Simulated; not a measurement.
# Moving the knobs of a GW run on LaBiS2O (P4/nmm)

Aim: change settings of a G0W0 run on LaBiS2O (P4/nmm) and see what moves.

Main program and level: unnamed code; G0W0 on LDA, plane waves, PAW.

**1. Set-up**

It takes space group P4/nmm (No. 129, tetragonal). The conventional cell has a = 4.055 Å, b = 4.055 Å, c = 14.173 Å, α = 90.00°, β = 90.00°, γ = 90.00°. La has 4 O at 2.38 Å and 4 S at 3.21 Å nearest. Nearest to Bi lie 5 S at 2.52 to 2.88 Å. Nearest to S lie 4 Bi at 2.88 Å. Nearest to S lie 1 Bi at 2.52 Å and 4 La at 3.21 Å. Nearest to O lie 4 La at 2.38 Å. Farther neighbours and most contacts between anions are not listed.

Structure file:

```cif
data_structure
_symmetry_space_group_name_H-M 'P4/nmm:1'
_symmetry_Int_Tables_number 129
_cell_length_a 4.0555
_cell_length_b 4.0555
_cell_length_c 14.1733
_cell_angle_alpha 90.000
_cell_angle_beta 90.000
_cell_angle_gamma 90.000
_cell_volume 233.11
loop_
_atom_site_label
_atom_site_type_symbol
_atom_site_symmetry_multiplicity
_atom_site_Wyckoff_symbol
_atom_site_fract_x
_atom_site_fract_y
_atom_site_fract_z
_atom_site_occupancy
La1 La 2 c 0.50000 0.00000 0.58774 1
Bi1 Bi 2 c 0.00000 0.50000 0.86777 1
S1 S 2 c 0.50000 0.00000 0.89002 1
S2 S 2 c 0.00000 0.50000 0.69020 1
O1 O 2 b 0.00000 0.00000 0.50000 1
```

The cell and positions are those that the Materials Project relaxed with its own functionals (PBE, PBE+U or r2SCAN), kept fixed. Spin-orbit coupling is left out unless a step names it. The default PAW set here is soft_2. Its files were made with PBE.

**2. The base run: 4×4×2 mesh, 176 empty bands, screening to 48 eV**

Now the one-shot GW correction: screening in the RPA, then the self-energy of the levels asked for.

Input file input.yaml:

```yaml
crystal:
  lattice:
    - [4.055497, 0.0, 0.0]
    - [0.0, 4.055497, 0.0]
    - [0.0, 0.0, 14.173265]
  atoms:
    - { symbol: La, position: [0.5, 0.0, 0.587742] }
    - { symbol: La, position: [0.0, 0.5, 0.412258] }
    - { symbol: Bi, position: [0.0, 0.5, 0.867775] }
    - { symbol: Bi, position: [0.5, 0.0, 0.132225] }
    - { symbol: S, position: [0.5, 0.0, 0.89002] }
    - { symbol: S, position: [0.0, 0.5, 0.10998] }
    - { symbol: S, position: [0.0, 0.5, 0.690201] }
    - { symbol: S, position: [0.5, 0.0, 0.309799] }
    - { symbol: O, position: [0.0, 0.0, 0.5] }
    - { symbol: O, position: [0.5, 0.5, 0.5] }
kpoints:
  mp_grid: { grid: [4, 4, 2] }
hamiltonian:
  xc: lda
scf:
  occupations: { method: fixed }
gw:
  n_empty_bands: 176
  ecut_chi: 48
  qp_bands: [v3, c3]
  qp_kpoints: band_edges
  screening: { model: contour_deformation }
```

Started as:

```bash
$ dft run input.yaml --threads 3 --pin off --max-ram 92160MiB --backend cuda --events-out ev --progress --plain --runs-dir out --devices 1 --max-vram 13GiB
```

Numbers of over 12 decimals in the logs are rounded to 6 here.

The program printed:

```text
GPUs: using 1 of 1 available (devices: 1).
Engine: dft, x86_64-unknown-linux-gnu
Pseudopotentials: kind: paw
Pseudopotential: La, paw, valence charge 11, recommended cutoff 420 eV (normal), La.paw
Pseudopotential: Bi, paw, valence charge 15, recommended cutoff 420 eV (normal), Bi.paw
Pseudopotential: S, paw, valence charge 6, recommended cutoff 420 eV (normal), S.paw
Pseudopotential: O, paw, valence charge 6, recommended cutoff 420 eV (normal), O.paw
Functional definition: SPW92
  exchange = slater_x
  correlation = pw_c
device memory: the entry about to start is reckoned to put 3.1 GiB on a device that reports 48.7 GiB free (of which the cap on the GPU budget leaves the run 13.0 GiB)
GPU FFT provider: cuFFT
GPU libraries: cuBLAS 13.8.2, cuFFT 12.4.0, cuSOLVER 12.3.4
Crystal: 10 atoms, lattice volume = 233.108 Å³
Basis set: ecut = 420 eV, 4575 PW (Γ)
Bands: 54, of which v1, the nominal top of the filled ones, is band 44 counted from 1 (43 counted from 0)
Symmetry: 16 space group operations
Space group: P4/nmm (ITA 129), of the structure as read, at distance tolerance 6.2e-5 Å
k-points: 12 of 32
Non-local potential: La, projectors of the file, l = 0: 3, l = 1: 2, l = 2: 2, l = 3: 3
Non-local potential: Bi, projectors of the file, l = 0: 2, l = 1: 2, l = 2: 2, l = 3: 2
Non-local potential: S, projectors of the file, l = 0: 2, l = 1: 2, l = 2: 2
Non-local potential: O, projectors of the file, l = 0: 2, l = 1: 2, l = 2: 1
PAW form: soft (Blöchl's): semilocal exchange-correlation on the pseudo side does not see the compensation charge
PAW frozen core: La, regenerated for the run's functional, and the local potential with it (the file was generated under x = pbe(κ = 0.804, μ = 0.219515), c = pbe(β = 0.066725))
PAW frozen core: Bi, regenerated for the run's functional, and the local potential with it (the file was generated under x = pbe(κ = 0.804, μ = 0.219515), c = pbe(β = 0.066725))
PAW frozen core: S, regenerated for the run's functional, and the local potential with it (the file was generated under x = pbe(κ = 0.804, μ = 0.219515), c = pbe(β = 0.066725))
PAW frozen core: O, regenerated for the run's functional, and the local potential with it (the file was generated under x = pbe(κ = 0.804, μ = 0.219515), c = pbe(β = 0.066725))
PAW one-centre angular grid: La, 590 points (default); XC on 64 Gauss nodes
PAW one-centre angular grid: Bi, 590 points (default); XC on 64 Gauss nodes
PAW one-centre angular grid: S, 110 points (default); XC on 64 Gauss nodes
PAW one-centre angular grid: O, 110 points (default); XC on 64 Gauss nodes
Initial density: superposition of atomic densities (neutral atoms: chi_scale 0, normalization atom), corrected by the library's trained network
Initial wavefunctions: pseudopotential atomic-orbital guess
[...]
bands read: the sum over 220 bands ends inside a degenerate multiplet in 2 slots, whose members it reads at an even weight; the widest, k=0: bands 220 to 221 (counted from 1) at 1/2 each
  gw.qp_kpoints: band_edges: 8 of 12 stored k-points solved, in 1 pass; an edge of the gap read off the rows below is read off those points alone
    valence top: of the k-points left out ik 9 came nearest to being solved in a further pass, in band 43 (counted from 1, as in the quasiparticle table): it holds the edge there only if its correction is more favourable than any solved in that band by at least 0.632 eV; those differ by 0.349 eV
    conduction bottom: of the k-points left out ik 9 came nearest to being solved in a further pass, in band 45 (counted from 1, as in the quasiparticle table): it holds the edge there only if its correction is more favourable than any solved in that band by at least 2.132 eV; those differ by 1.589 eV
  `?` marks the rows in doubt; gw_qp.tsv's column doubts and the gw_qp event give each row's grounds
    ik  band        ε_KS         Σx   Σc(E_QP)       V_xc       Z   E_QP_lin       E_QP  E_QP is
     0    42      7.0443   -18.0370     2.9118   -15.1785  0.7045     7.0975     7.0977  root
     0    43      7.3996   -19.9150     3.2576   -16.7899  0.7124     7.5313     7.5320  root
     0    44      7.3996   -19.9150     3.2576   -16.7899  0.7124     7.5313     7.5320  root
     0    45     10.7580   -10.6608    -5.7714   -18.6338  0.7366    13.0133    12.9596  root
     0    46     11.0414   -10.3635    -4.0045   -15.5548  0.7343    12.2591    12.2283  root
     0    47     11.0848    -8.9290    -4.3891   -14.5419  0.7422    12.3326    12.3086  root
     1    42      7.0772   -19.3623     2.7181   -16.8966  0.7198     7.3274     7.3297  root
     1    43      7.3878   -19.9411     3.2752   -16.7945  0.7122     7.5157     7.5164  root
[...]
2    45      9.8021   -10.2036    -3.4583   -14.4455  0.7404    10.6613    10.5857  root ?
     2    46     10.2800   -10.4228    -3.5596   -14.7693  0.7263    11.1521    11.0669  root ?
     2    47     10.2898   -10.3974    -3.6560   -14.8457  0.7223    11.1400    11.0822  root ?
[...]
3    47     10.2527   -10.3315    -3.5925   -14.7162  0.7274    11.1344    11.0449  root ?
[...]
4    47      8.8551   -10.4510    -2.9706   -14.1689  0.7470     9.6790     9.6024  root ?
[...]
5    47      8.8569   -10.4643    -2.9692   -14.1806  0.7469     9.6813     9.6041  root ?
[...]
6    45      9.0365   -10.7933    -3.0592   -14.6042  0.7418     9.8549     9.7881  root ?
     6    46      9.1914   -11.0123    -3.0447   -14.8283  0.7355    10.0033     9.9628  root ?
[...]
7    42      6.8607   -22.0943     3.9484   -18.3539  0.7055     7.0668     7.0687  root
     7    43      6.9253   -17.2900     2.3104   -15.2001  0.7123     7.1437     7.1457  root
     7    44      6.9763   -18.2655     2.3257   -16.2231  0.7200     7.2566     7.2596  root
     7    45      9.0201   -10.7024    -3.0507   -14.4946  0.7423     9.8226     9.7616  root ?
     7    46      9.2292   -11.1781    -3.0448   -15.0026  0.7328    10.0562    10.0089  root ?
     7    47     10.8301   -10.4996    -4.0595   -15.7813  0.7376    12.0914    12.0524  root
[key lines of the parts left out:]
SCF converged after 8 iterations
Free energy (F): -40925.326831 eV
Fermi energy:    7.416934 eV
```

Wall time 19 s (1 × NVIDIA H100 80GB HBM3 (shared by 6 runs) with 3 threads of AMD EPYC 7R13 (Zen 3), shared host); peak memory 1.4 GiB; 35 s of CPU time.

In the SCF lines HF is the Harris–Foulkes energy and dr2 the Hartree energy of the density residual, in eV; the loop may stop once dr2 is under the threshold and the program's other checks hold. Hψ counts applications of the Hamiltonian.

This step gave:

```
bands summed                                 : 220
RPA ε∞ on this mesh (eigenvalues)            : 7.714, 30.90, 30.90
plane waves in the screening matrix          : 181
q-points in the mesh                         : 32
G0W0 gap on the mesh                         : 1.031 eV
k of the valence top                         : 0, -0.5, 0
k of the conduction bottom                   : 0, -0.5, 0
starting gap on the mesh                     : 0.8216 eV
Z at the valence top                         : 0.7297
Z at the conduction bottom                   : 0.7481
least direct G0W0 gap on the computed points : 1.031 eV
```

The gap on the mesh goes from 0.82 eV to 1.03 eV, a correction of +0.21 eV. Between the two edge states, bare exchange in place of the xc potential would open the gap by 4.49 eV, and correlation takes back 4.29 eV.

**3. Variant: static remainder**

This step: G0W0 on LDA, plane waves, norm-conserving pseudopotentials.

Edit input.yaml of step 2 so:

```diff
@@ -20,2 +20,3 @@
   xc: lda
+  pseudopotentials: { kind: nc }
 scf:
@@ -23,4 +24,4 @@
 gw:
-  n_empty_bands: 176
-  ecut_chi: 48
+  n_empty_bands: 246
+  ecut_chi: 100
   qp_bands: [v3, c3]
@@ -28 +29,2 @@
   screening: { model: contour_deformation }
+  static_remainder: true
```

Started as:

```bash
$ dft run input.yaml --threads 3 --pin off --max-ram 92160MiB --backend cpu --events-out ev --progress --plain --runs-dir out
```

The program printed:

```text
Error: no pseudopotential record for La at <dir> Nothing was run.
  By this build's list the table `kind: nc`, `accuracy: standard` of `hamiltonian.pseudopotentials` has no La in this build's library.
Fix: take La from another table that serves this run, or name a record of your own for La alone.
  `kind`, and `accuracy` or `source` (`level` with this project's own files alone, `core` of norm-conserving files with no table named), under `hamiltonian.pseudopotentials` apply to every element of the deck. For LDA this build's library has files of La, which may not all serve this run, under
    kind: paw      source: jth
  To change La alone, name a record of the deck's `kind` under `hamiltonian.pseudopotentials.paw`, as `La: <path>` (`python -m dft.pseudopotential add <file.upf> <file.paw>` makes one from a UPF file).
  `python` is the interpreter of the environment that holds the engine's wheel, or a checkout's `.venv/bin/python`.
```

Wall time 0.06 s (3 threads); peak memory 0.072 GiB.

Against the base:

```csv
setting,base,variant
files,default PAW,norm-conserving
empty bands,176,246
screening cutoff (eV),48,100
static remainder,-,true
```

The input was rejected at the start.

The program's message: “Error: no pseudopotential record for La at <dir> Nothing was run.”

**4. Results**

| Quantity | Value |
| --- | --- |
| base | 1.03 eV, 19 s |
| static remainder | refused, 0.06 s |

**Reading.** Static remainder: the run ended as refused. All runs here use a coarse mesh and modest cutoffs; they test settings and are not final values. The 4×4×2 mesh is coarse for this cell (its supercell is 16 Å along the shortest edge). The RPA ε∞ on it, from the LDA start, is 7.71 and 30.90; such meshes misread the long-range screening, most where the gap is narrow. Where an edge is built on 6p states of lead, bismuth or thallium, scalar-relativistic gaps usually stand too wide, by a few tenths to over one eV. Empty 4f levels lie among the conduction bands. Their place in the start is unsure; it enters the screening, and the edge itself where they lie low. The many-body steps are scalar-relativistic: spin-orbit coupling is not in them.

[Paths, hosts, dates, memory and timing lines, banners, echoed tables and standing remarks are left out of the program output.]

[Logs are printed without paths, hosts, clocks, repeated set-up lines and the standing remarks that a program may print on its own settings, such as how far it seeks lower states.]

[Runs of the session that timed out or met a known fault of the program may be left out.]

[Cells called generated may have been cut or substituted from an entry of the Crystallography Open Database or the Materials Project.]

[Hosts, paths, dates, database ids (printed as entryN), source tags and the programs' standing remarks are cut or masked in the printed files.]
